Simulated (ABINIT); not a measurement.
# Beyond one shot: KI (Pm-3m)

How far does self-consistency move the gap of KI (Pm-3m)?

Method: LDA and many-body steps on it, plane waves, in ABINIT 10.8.3.

This is a report of a sequence of runs, with most program output left out.

## (1) Set-up

The structure is cubic, space group Pm-3m (No. 221). Conventional cell: a = 4.291 Å, b = 4.291 Å, c = 4.291 Å, α = 90.00°, β = 90.00°, γ = 90.00°. Nearest to K lie 8 I at 3.72 Å. Nearest to I lie 8 K at 3.72 Å. Farther neighbours and most contacts between anions are not listed.

Coordinates:

```cif
data_structure
_symmetry_space_group_name_H-M 'P 1'
_symmetry_Int_Tables_number 1
_cell_length_a 4.2912
_cell_length_b 4.2912
_cell_length_c 4.2912
_cell_angle_alpha 90.000
_cell_angle_beta 90.000
_cell_angle_gamma 90.000
_cell_volume 79.02
loop_
_atom_site_label
_atom_site_type_symbol
_atom_site_fract_x
_atom_site_fract_y
_atom_site_fract_z
_atom_site_occupancy
K1 K 0.00000 0.00000 0.00000 1
I2 I 0.50000 0.50000 0.50000 1
```

The cell and positions are those that the Materials Project relaxed with its own functionals (PBE, PBE+U or r2SCAN), kept fixed. This is not the form that KI usually takes at ambient conditions. Spin-orbit coupling is left out unless a step names it.

## (2) Empty states on the mesh, 2×2×2 mesh, 66 bands

This step: ABINIT 10.8.3; DFT, LDA, plane waves, norm-conserving pseudopotentials.

The sums over transitions need many empty states on a uniform mesh; this step solves for them.

Input file run.abi:

```
acell 3*1.0 Angstrom
rprim 
  4.291196660000 0.000000000000 0.000000000000
  0.000000000000 4.291196660000 0.000000000000
  0.000000000000 0.000000000000 4.291196660000
ntypat 2
znucl 19 53
natom 2
typat 1 2
xred 
  0.000000000000 0.000000000000 0.000000000000
  0.500000000000 0.500000000000 0.500000000000
pp_dirpath "pseudos"
pseudos "K.upf, I.upf"
ecut 32
ngkpt 2 2 2
nshiftk 1
shiftk 0 0 0
kptopt 1
chksymbreak 0
iscf -2
irdden 1
istwfk *1
nband 66
nbdbuf 6
tolwfr 1e-09
nstep 60
prtvol 0
indata_prefix "in"
outdata_prefix "out"
tmpdata_prefix "tmp"
```

Run with:

```console
$ OMP_NUM_THREADS=1 mpirun -n 4 abinit run.abi > log
```

It took 14 s on 4 MPI ranks of Arm Neoverse N1, shared host; peak memory 0.28 GiB; 58 s of CPU time.

This step gave:

```yaml
gap: 2.984 eV
k_of_the_valence_top: 0.5, 0.5, 0
k_of_the_conduction_bottom: 0, 0, 0
least_direct_gap: 3.352 eV
k_points_computed: 4
lowest_point_of_the_top_converged_band_above_the_valence_top: 37.62 eV
```

On this mesh the gap is 2.984 eV.

The density comes from a self-consistent run that is not shown.

## (3) Screening, 2×2×2 mesh, 60 bands, screening to 106.1 eV

The RPA dielectric matrix is built and inverted for each q.

This step: RPA screening on LDA, plane waves, norm-conserving pseudopotentials.

Changes to run.abi since step 2:

```diff
@@ -20,10 +20,11 @@
 chksymbreak 0
-iscf -2
-irdden 1
 istwfk *1
-nband 66
-nbdbuf 6
-tolwfr 1e-09
-nstep 60
-prtvol 0
+occopt 1
+irdwfk 1
+optdriver 3
+nband 60
+ecuteps 3.9
+inclvkb 2
+awtr 1
+symchi 1
 indata_prefix "in"
```

Run time: 5.9 s. Hardware: 4 MPI ranks; peak memory 0.36 GiB.

This step gave:

| Item | Value |
| --- | --- |
| ε∞ with local fields, on this mesh, along the program's q direction | 4.800 |
| the same without local fields | 5.747 |
| plasma frequency | 16.71 eV |
| plane waves in the screening matrix | 179 |

Local fields lower ε∞ by 16 %. On a Γ-centred mesh this coarse the value itself is usually too large, while a short band sum pulls it down.

## (4) G0W0

The self-energy is evaluated for the states that the input lists, and the levels follow from it, in one-shot runs by the linearised quasiparticle equation.

This step: G0W0 on LDA, plane waves, norm-conserving pseudopotentials.

Changes to run.abi since step 3:

```diff
@@ -23,8 +23,17 @@
 irdwfk 1
-optdriver 3
+optdriver 4
 nband 60
+gwcalctyp 0
+ecutsigx 32
+symsigma 1
+nkptgw 2
+kptgw 
+  0.5000000000 0.5000000000 0.0000000000
+  0.0000000000 0.0000000000 0.0000000000
+bdgw 
+  6 10
+  6 11
 ecuteps 3.9
-inclvkb 2
-awtr 1
-symchi 1
+irdscr 1
+ppmodel 1
 indata_prefix "in"
```

It took 6.5 s on 4 MPI ranks; peak memory 0.55 GiB.

Numbers from this step:

- G0W0 gap on the points computed: 4.853 eV
- starting gap on the mesh: 2.984 eV
- k of the valence top: 0.5, 0.5, 0
- k of the conduction bottom: 0, 0, 0
- Z at the valence top: 0.803
- Z at the conduction bottom: 0.833
- least direct G0W0 gap on the computed points: 5.262 eV

The gap on the mesh goes from 2.98 eV to 4.85 eV, a correction of +1.87 eV.

## (5) evGW0, cycle 1

This step: evGW0 on LDA, plane waves, norm-conserving pseudopotentials.

Changes to run.abi since step 4:

```diff
@@ -25,12 +25,16 @@
 nband 60
-gwcalctyp 0
+gwcalctyp 10
 ecutsigx 32
 symsigma 1
-nkptgw 2
+nkptgw 4
 kptgw 
+  0.0000000000 0.0000000000 0.0000000000
+  0.5000000000 0.0000000000 0.0000000000
   0.5000000000 0.5000000000 0.0000000000
-  0.0000000000 0.0000000000 0.0000000000
+  0.5000000000 0.5000000000 0.5000000000
 bdgw 
-  6 10
-  6 11
+  1 14
+  1 14
+  1 14
+  1 14
 ecuteps 3.9
```

Run time: 19 s. Hardware: 4 MPI ranks; peak memory 0.7 GiB; 75 s of CPU time.

Numbers from this step:

- quasiparticle gap on the mesh: 5.263 eV
- gap of the density functional on the mesh: 2.984 eV
- k of the valence top: 0.5, 0.5, 0
- k of the conduction bottom: 0, 0, 0
- Z at the valence top: 0.803
- Z at the conduction bottom: 0.833
- least direct quasiparticle gap on the computed points: 5.683 eV

Against G0W0 in ABINIT (2×2×2 mesh, 60 bands, screening to 106.1 eV, Godby-Needs plasmon pole), the gap moves by +0.410 eV. This first cycle still uses the starting levels; it takes the full correction, at all points of the mesh, and its linearised value is 4.853 eV.

## (6) evGW0, cycle 2

The corrected levels of the last cycle go back in.

Changes to run.abi since step 5:

```diff
@@ -42,2 +42,3 @@
 ppmodel 1
+irdqps 1
 indata_prefix "in"
```

Elapsed: 19 s, on 4 MPI ranks; peak memory 0.7 GiB.

This step gave:

- quasiparticle gap on the mesh: 5.144 eV
- gap of the density functional on the mesh: 2.984 eV
- k of the valence top: 0.5, 0.5, 0
- k of the conduction bottom: 0, 0, 0
- least direct quasiparticle gap on the computed points: 5.557 eV

Against the cycle before, the gap moves by −0.119 eV.

## (7) evGW0, cycle 3

run.abi is that of step 6.

Wall time 19 s (4 MPI ranks); peak memory 0.7 GiB.

Numbers from this step:

* quasiparticle gap on the mesh: 5.152 eV
* gap of the density functional on the mesh: 2.984 eV
* k of the valence top: 0.5, 0.5, 0
* k of the conduction bottom: 0, 0, 0
* least direct quasiparticle gap on the computed points: 5.565 eV

Against the cycle before, the gap moves by +0.008 eV.

## (8) Screening, 2×2×2 mesh, 60 bands, screening to 106.1 eV

This step: RPA screening on LDA, plane waves, norm-conserving pseudopotentials.

Changes to run.abi since step 7:

```diff
@@ -23,22 +23,13 @@
 irdwfk 1
-optdriver 4
+optdriver 3
 nband 60
+ecuteps 3.9
+inclvkb 2
+awtr 1
+symchi 1
 gwcalctyp 10
-ecutsigx 32
-symsigma 1
-nkptgw 4
-kptgw 
-  0.0000000000 0.0000000000 0.0000000000
-  0.5000000000 0.0000000000 0.0000000000
-  0.5000000000 0.5000000000 0.0000000000
-  0.5000000000 0.5000000000 0.5000000000
-bdgw 
-  1 14
-  1 14
-  1 14
-  1 14
-ecuteps 3.9
-irdscr 1
-ppmodel 1
-irdqps 1
+mbpt_sciss 2.180 eV
+nqptdm 1
+qptdm 
+  0 0 0
 indata_prefix "in"
```

Run time: 4.7 s. Hardware: 4 MPI ranks; peak memory 0.35 GiB; 19 s of CPU time.

This step gave:

- ε∞ with local fields, on this mesh, along the program's q direction: 3.782
- the same without local fields: 4.392
- plasma frequency: 16.71 eV
- plane waves in the screening matrix: 179

This screening uses the functional's bands under a rigid shift, the mean opening of the cycle before.

## (9) Screening, 2×2×2 mesh, 60 bands, screening to 106.1 eV

This step: RPA screening on LDA from quasiparticle energies, plane waves, norm-conserving pseudopotentials.

Changes to run.abi since step 8:

```diff
@@ -29,7 +29,9 @@
 symchi 1
+irdqps 1
 gwcalctyp 10
-mbpt_sciss 2.180 eV
-nqptdm 1
+nqptdm 3
 qptdm 
-  0 0 0
+  0.5000000000 0.0000000000 0.0000000000
+  0.5000000000 0.5000000000 0.0000000000
+  0.5000000000 0.5000000000 0.5000000000
 indata_prefix "in"
```

Input file mrgscr.stdin:

```
2
merged
q0_SCR
out_SCR
1
```

Run with:

```console
$ OMP_NUM_THREADS=1 mpirun -n 4 abinit run.abi > log; mrgscr < mrgscr.stdin
```

Wall time 4.6 s (4 MPI ranks); peak memory 0.29 GiB; 18 s of CPU time.

This step gave:

- plasma frequency: 16.71 eV
- plane waves in the screening matrix: 179

This screening reads the quasiparticle levels of the cycle before.

## (10) evGW, cycle 1

This step: evGW on LDA, plane waves, norm-conserving pseudopotentials.

Changes to run.abi since step 9:

```diff
@@ -23,12 +23,10 @@
 irdwfk 1
-optdriver 3
+optdriver 4
 nband 60
-ecuteps 3.9
-inclvkb 2
-awtr 1
-symchi 1
-irdqps 1
 gwcalctyp 10
-nqptdm 3
-qptdm 
+ecutsigx 32
+symsigma 1
+nkptgw 4
+kptgw 
+  0.0000000000 0.0000000000 0.0000000000
   0.5000000000 0.0000000000 0.0000000000
@@ -36,2 +34,11 @@
   0.5000000000 0.5000000000 0.5000000000
+bdgw 
+  1 14
+  1 14
+  1 14
+  1 14
+ecuteps 3.9
+irdscr 1
+ppmodel 1
+irdqps 1
 indata_prefix "in"
```

Run with:

```console
$ OMP_NUM_THREADS=1 mpirun -n 4 abinit run.abi > log
```

The job ended after 19 s (4 MPI ranks; peak memory 0.7 GiB; 76 s of CPU time).

This step gave:

| Property | Result |
| --- | --- |
| quasiparticle gap on the mesh | 5.585 eV |
| gap of the density functional on the mesh | 2.984 eV |
| k of the valence top | 0.5, 0.5, 0 |
| k of the conduction bottom | 0, 0, 0 |
| least direct quasiparticle gap on the computed points | 5.997 eV |

Against G0W0 in ABINIT (2×2×2 mesh, 60 bands, screening to 106.1 eV, Godby-Needs plasmon pole), the gap moves by +0.732 eV.

## (11) Screening, 2×2×2 mesh, 60 bands, screening to 106.1 eV

This step: RPA screening on LDA, plane waves, norm-conserving pseudopotentials.

Changes to run.abi since step 10:

```diff
@@ -23,22 +23,13 @@
 irdwfk 1
-optdriver 4
+optdriver 3
 nband 60
+ecuteps 3.9
+inclvkb 2
+awtr 1
+symchi 1
 gwcalctyp 10
-ecutsigx 32
-symsigma 1
-nkptgw 4
-kptgw 
-  0.0000000000 0.0000000000 0.0000000000
-  0.5000000000 0.0000000000 0.0000000000
-  0.5000000000 0.5000000000 0.0000000000
-  0.5000000000 0.5000000000 0.5000000000
-bdgw 
-  1 14
-  1 14
-  1 14
-  1 14
-ecuteps 3.9
-irdscr 1
-ppmodel 1
-irdqps 1
+mbpt_sciss 2.602 eV
+nqptdm 1
+qptdm 
+  0 0 0
 indata_prefix "in"
```

It took 4.7 s on 4 MPI ranks; peak memory 0.35 GiB.

This step gave:

```yaml
eps_infinity_with_local_fields_on_this_mesh_along_the_program_s_q_direction: 3.652
the_same_without_local_fields: 4.221
plasma_frequency: 16.71 eV
plane_waves_in_the_screening_matrix: 179
```

This screening uses the functional's bands under a rigid shift, the mean opening of the cycle before.

## (12) Screening, 2×2×2 mesh, 60 bands, screening to 106.1 eV

This step: RPA screening on LDA from quasiparticle energies, plane waves, norm-conserving pseudopotentials.

Changes to run.abi since step 11:

```diff
@@ -29,7 +29,9 @@
 symchi 1
+irdqps 1
 gwcalctyp 10
-mbpt_sciss 2.602 eV
-nqptdm 1
+nqptdm 3
 qptdm 
-  0 0 0
+  0.5000000000 0.0000000000 0.0000000000
+  0.5000000000 0.5000000000 0.0000000000
+  0.5000000000 0.5000000000 0.5000000000
 indata_prefix "in"
```

mrgscr.stdin is that of step 9.

Run with:

```console
$ OMP_NUM_THREADS=1 mpirun -n 4 abinit run.abi > log; mrgscr < mrgscr.stdin
```

Elapsed: 4.6 s, on 4 MPI ranks; peak memory 0.3 GiB.

This step gave:

* plasma frequency: 16.71 eV
* plane waves in the screening matrix: 179

This screening reads the quasiparticle levels of the cycle before.

## (13) evGW, cycle 2

This step: evGW on LDA, plane waves, norm-conserving pseudopotentials.

Changes to run.abi since step 12:

```diff
@@ -23,12 +23,10 @@
 irdwfk 1
-optdriver 3
+optdriver 4
 nband 60
-ecuteps 3.9
-inclvkb 2
-awtr 1
-symchi 1
-irdqps 1
 gwcalctyp 10
-nqptdm 3
-qptdm 
+ecutsigx 32
+symsigma 1
+nkptgw 4
+kptgw 
+  0.0000000000 0.0000000000 0.0000000000
   0.5000000000 0.0000000000 0.0000000000
@@ -36,2 +34,11 @@
   0.5000000000 0.5000000000 0.5000000000
+bdgw 
+  1 14
+  1 14
+  1 14
+  1 14
+ecuteps 3.9
+irdscr 1
+ppmodel 1
+irdqps 1
 indata_prefix "in"
```

Run with:

```console
$ OMP_NUM_THREADS=1 mpirun -n 4 abinit run.abi > log
```

Run time: 19 s. Hardware: 4 MPI ranks; peak memory 0.7 GiB; 76 s of CPU time.

This step gave:

```
quasiparticle gap on the mesh                         : 5.639 eV
gap of the density functional on the mesh             : 2.984 eV
k of the valence top                                  : 0.5, 0.5, 0
k of the conduction bottom                            : 0, 0, 0
least direct quasiparticle gap on the computed points : 6.053 eV
```

Against the cycle before, the gap moves by +0.054 eV.

## (14) Screening, 2×2×2 mesh, 60 bands, screening to 106.1 eV

This step: RPA screening on LDA, plane waves, norm-conserving pseudopotentials.

Changes to run.abi since step 13:

```diff
@@ -23,22 +23,13 @@
 irdwfk 1
-optdriver 4
+optdriver 3
 nband 60
+ecuteps 3.9
+inclvkb 2
+awtr 1
+symchi 1
 gwcalctyp 10
-ecutsigx 32
-symsigma 1
-nkptgw 4
-kptgw 
-  0.0000000000 0.0000000000 0.0000000000
-  0.5000000000 0.0000000000 0.0000000000
-  0.5000000000 0.5000000000 0.0000000000
-  0.5000000000 0.5000000000 0.5000000000
-bdgw 
-  1 14
-  1 14
-  1 14
-  1 14
-ecuteps 3.9
-irdscr 1
-ppmodel 1
-irdqps 1
+mbpt_sciss 2.661 eV
+nqptdm 1
+qptdm 
+  0 0 0
 indata_prefix "in"
```

It took 4.7 s on 4 MPI ranks; peak memory 0.35 GiB; 19 s of CPU time.

This step gave:

* ε∞ with local fields, on this mesh, along the program's q direction: 3.635
* the same without local fields: 4.198
* plasma frequency: 16.71 eV
* plane waves in the screening matrix: 179

This screening uses the functional's bands under a rigid shift, the mean opening of the cycle before.

## (15) Screening, 2×2×2 mesh, 60 bands, screening to 106.1 eV

This step: RPA screening on LDA from quasiparticle energies, plane waves, norm-conserving pseudopotentials.

Changes to run.abi since step 14:

```diff
@@ -29,7 +29,9 @@
 symchi 1
+irdqps 1
 gwcalctyp 10
-mbpt_sciss 2.661 eV
-nqptdm 1
+nqptdm 3
 qptdm 
-  0 0 0
+  0.5000000000 0.0000000000 0.0000000000
+  0.5000000000 0.5000000000 0.0000000000
+  0.5000000000 0.5000000000 0.5000000000
 indata_prefix "in"
```

mrgscr.stdin is that of step 12.

Run with:

```console
$ OMP_NUM_THREADS=1 mpirun -n 4 abinit run.abi > log; mrgscr < mrgscr.stdin
```

Elapsed: 4.6 s, on 4 MPI ranks; peak memory 0.29 GiB; 18 s of CPU time.

This step gave:

| Item | Value |
| --- | --- |
| plasma frequency | 16.71 eV |
| plane waves in the screening matrix | 179 |

This screening reads the quasiparticle levels of the cycle before.

## (16) evGW, cycle 3

This step: evGW on LDA, plane waves, norm-conserving pseudopotentials.

Changes to run.abi since step 15:

```diff
@@ -23,12 +23,10 @@
 irdwfk 1
-optdriver 3
+optdriver 4
 nband 60
-ecuteps 3.9
-inclvkb 2
-awtr 1
-symchi 1
-irdqps 1
 gwcalctyp 10
-nqptdm 3
-qptdm 
+ecutsigx 32
+symsigma 1
+nkptgw 4
+kptgw 
+  0.0000000000 0.0000000000 0.0000000000
   0.5000000000 0.0000000000 0.0000000000
@@ -36,2 +34,11 @@
   0.5000000000 0.5000000000 0.5000000000
+bdgw 
+  1 14
+  1 14
+  1 14
+  1 14
+ecuteps 3.9
+irdscr 1
+ppmodel 1
+irdqps 1
 indata_prefix "in"
```

Run with:

```console
$ OMP_NUM_THREADS=1 mpirun -n 4 abinit run.abi > log
```

Run time: 19 s. Hardware: 4 MPI ranks; peak memory 0.7 GiB.

Numbers from this step:

```yaml
quasiparticle_gap_on_the_mesh: 5.650 eV
gap_of_the_density_functional_on_the_mesh: 2.984 eV
k_of_the_valence_top: 0.5, 0.5, 0
k_of_the_conduction_bottom: 0, 0, 0
least_direct_quasiparticle_gap_on_the_computed_points: 6.063 eV
```

Against the cycle before, the gap moves by +0.011 eV.

## (17) Screening, 2×2×2 mesh, 60 bands, screening to 106.1 eV

This step: RPA screening on LDA, plane waves, norm-conserving pseudopotentials.

Changes to run.abi since step 16:

```diff
@@ -23,22 +23,13 @@
 irdwfk 1
-optdriver 4
+optdriver 3
 nband 60
+ecuteps 3.9
+inclvkb 2
+awtr 1
+symchi 1
 gwcalctyp 10
-ecutsigx 32
-symsigma 1
-nkptgw 4
-kptgw 
-  0.0000000000 0.0000000000 0.0000000000
-  0.5000000000 0.0000000000 0.0000000000
-  0.5000000000 0.5000000000 0.0000000000
-  0.5000000000 0.5000000000 0.5000000000
-bdgw 
-  1 14
-  1 14
-  1 14
-  1 14
-ecuteps 3.9
-irdscr 1
-ppmodel 1
-irdqps 1
+mbpt_sciss 2.669 eV
+nqptdm 1
+qptdm 
+  0 0 0
 indata_prefix "in"
```

It took 4.7 s on 4 MPI ranks; peak memory 0.35 GiB; 19 s of CPU time.

This step gave:

- ε∞ with local fields, on this mesh, along the program's q direction: 3.633
- the same without local fields: 4.195
- plasma frequency: 16.71 eV
- plane waves in the screening matrix: 179

This screening uses the functional's bands under a rigid shift, the mean opening of the cycle before.

## (18) Screening, 2×2×2 mesh, 60 bands, screening to 106.1 eV

This step: RPA screening on LDA from quasiparticle energies, plane waves, norm-conserving pseudopotentials.

Changes to run.abi since step 17:

```diff
@@ -29,7 +29,9 @@
 symchi 1
+irdqps 1
 gwcalctyp 10
-mbpt_sciss 2.669 eV
-nqptdm 1
+nqptdm 3
 qptdm 
-  0 0 0
+  0.5000000000 0.0000000000 0.0000000000
+  0.5000000000 0.5000000000 0.0000000000
+  0.5000000000 0.5000000000 0.5000000000
 indata_prefix "in"
```

mrgscr.stdin is that of step 15.

Run with:

```console
$ OMP_NUM_THREADS=1 mpirun -n 4 abinit run.abi > log; mrgscr < mrgscr.stdin
```

Run time: 4.6 s. Hardware: 4 MPI ranks; peak memory 0.29 GiB; 18 s of CPU time.

This step gave:

| Quantity | Value |
| --- | --- |
| plasma frequency | 16.71 eV |
| plane waves in the screening matrix | 179 |

This screening reads the quasiparticle levels of the cycle before.

## (19) evGW, cycle 4

This step: evGW on LDA, plane waves, norm-conserving pseudopotentials.

Changes to run.abi since step 18:

```diff
@@ -23,12 +23,10 @@
 irdwfk 1
-optdriver 3
+optdriver 4
 nband 60
-ecuteps 3.9
-inclvkb 2
-awtr 1
-symchi 1
-irdqps 1
 gwcalctyp 10
-nqptdm 3
-qptdm 
+ecutsigx 32
+symsigma 1
+nkptgw 4
+kptgw 
+  0.0000000000 0.0000000000 0.0000000000
   0.5000000000 0.0000000000 0.0000000000
@@ -36,2 +34,11 @@
   0.5000000000 0.5000000000 0.5000000000
+bdgw 
+  1 14
+  1 14
+  1 14
+  1 14
+ecuteps 3.9
+irdscr 1
+ppmodel 1
+irdqps 1
 indata_prefix "in"
```

Run with:

```console
$ OMP_NUM_THREADS=1 mpirun -n 4 abinit run.abi > log
```

Run time: 19 s. Hardware: 4 MPI ranks; peak memory 0.7 GiB; 76 s of CPU time.

Numbers from this step:

```yaml
quasiparticle_gap_on_the_mesh: 5.646 eV
gap_of_the_density_functional_on_the_mesh: 2.984 eV
k_of_the_valence_top: 0.5, 0.5, 0
k_of_the_conduction_bottom: 0, 0, 0
least_direct_quasiparticle_gap_on_the_computed_points: 6.06 eV
```

Against the cycle before, the gap moves by −0.004 eV.

## (20) Side by side

Times are wall times on 4 MPI ranks of Arm Neoverse N1, shared host, good to a factor of about two. A run's time includes the screening step that it read.

```csv
run,mesh,bands,screening cutoff (eV),DFT gap (eV),gap on the mesh (eV),direct (eV),ε∞ used,time
G0W0,2×2×2,60,106.1,2.984,4.853,5.262,4.80,12 s
"evGW0, cycle 1",2×2×2,60,106.1,2.984,5.263,5.683,4.80,25 s
"evGW0, cycle 2",2×2×2,60,106.1,2.984,5.144,5.557,4.80,25 s
"evGW0, cycle 3",2×2×2,60,106.1,2.984,5.152,5.565,4.80,25 s
"evGW, cycle 1",2×2×2,60,106.1,2.984,5.585,5.997,3.78,28 s
"evGW, cycle 2",2×2×2,60,106.1,2.984,5.639,6.053,3.65,28 s
"evGW, cycle 3",2×2×2,60,106.1,2.984,5.650,6.063,3.63,28 s
"evGW, cycle 4",2×2×2,60,106.1,2.984,5.646,6.060,3.63,28 s
```

## (21) Outcome

```yaml
g0w0: 4.853 eV
evgw0_cycle_1: 5.263 eV
evgw0_cycle_2: 5.144 eV
evgw0_cycle_3: 5.152 eV
evgw_cycle_1: 5.585 eV
evgw_cycle_2: 5.639 eV
evgw_cycle_3: 5.650 eV
evgw_cycle_4: 5.646 eV
known_limits: not at the basis limit; no spin-orbit coupling; coarse k mesh
```

What this shows: Only the bands that the input lists are updated; the others, empty or deep, keep the functional's energies or take a rigid shift. The evGW loop starts from the last levels of evGW0, so its cycles and time come on top of those. evGW0 ends at 5.15 eV, +0.30 eV from G0W0, after 3 cycles that took 57 s beside the first screening; the last moved the gap by 0.008 eV. evGW ends at 5.65 eV, +0.79 eV from G0W0, after 4 cycles that took 1.9 min beside the first screening; the last moved the gap by 0.004 eV. The first cycle of evGW0 takes the full correction, without the factor Z, so it overshoots the one-shot value. Bands and cutoff are finite, so the gap is not at the basis limit. The miss can reach some tenths of an eV and take either sign; the mesh is an error of its own. The 2×2×2 mesh is coarse for this cell, which bears on the long-range parts of exchange and screening. In the updated screening the q = 0 part is built from Kohn-Sham bands under a rigid shift, the other q from the quasiparticle levels. The many-body steps are scalar-relativistic: spin-orbit coupling is not in them.

[Paths, hosts, dates, memory and timing lines, banners, echoed tables and standing remarks are left out of the program output.]

[Logs are printed without paths, hosts, clocks, repeated set-up lines and the standing remarks that a program may print on its own settings, such as how far it seeks lower states.]

[Runs of the session that timed out or met a known fault of the program may be left out.]

[Hosts, paths, dates, database ids (printed as entryN), source tags and the programs' standing remarks are cut or masked in the printed files.]

[G0W0 gaps are taken among the corrected bands and points alone; a level outside them can change the order at an edge.]

[Where the unnamed code stands beside ABINIT at settings called matched, ABINIT's density can come from a denser mesh and the files from another edition; pairs whose starting gaps differed by over 0.03 eV were left out, so agreement reads better than it is.]
